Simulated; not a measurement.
In doubt: masses and optical values from hybrid runs of this build are listed as unsure (in some of the runs), which bears on the screening that GW takes from such a start.

Two G0W0 runs on TiO2 (Anatase).

```
Ti O
1.0
    -1.89210    1.89210    4.75730
     1.89210   -1.89210    4.75730
     1.89210    1.89210   -4.75730
Ti O
2 4
Direct
  0.00000 0.00000 0.00000
  0.75000 0.25000 0.50000
  0.20810 0.20810 0.00000
  0.95810 0.45810 0.50000
  0.54190 0.04190 0.50000
  0.79190 0.79190 0.00000
```

The cell and positions come from the Crystallography Open Database and are kept as given unless a step says otherwise. PAW set soft_1, made with PBE.

The first (start HSE06, 6×6×6 mesh, 539 empty bands, screening to 230 eV; 1 × NVIDIA H100 80GB HBM3 (shared by 6 runs) with 3 threads of AMD EPYC 7R13 (Zen 3), shared host) gave, on its mesh: starting gap 3.67 eV, G0W0 gap 4.06 eV, RPA ε∞ (mean) 4.56, 5 min.

The second gave: starting gap 2.06 eV, G0W0 gap 3.71 eV, RPA ε∞ (mean) 6.58, 2.7 min.

**Question.** What was changed in the input? Choose among start, files, mesh, bands and cutoff, frequency model or another key.

Changed: start from HSE06 to LDA. A jump of this size in the start, with ε∞ moving the other way, marks another functional. Other changes could give like numbers; this is the one that was made.

Limits: not at the basis limit.

[Paths, hosts, dates, memory and timing lines, banners, echoed tables and standing remarks are left out of the program output.]

[Logs are printed without paths, hosts, clocks, repeated set-up lines and the standing remarks that a program may print on its own settings, such as how far it seeks lower states.]

[Runs of the session that timed out or met a known fault of the program may be left out.]

[Cells called generated may have been cut or substituted from an entry of the Crystallography Open Database or the Materials Project.]

[Hosts, paths, dates, database ids (printed as entryN), source tags and the programs' standing remarks are cut or masked in the printed files.]
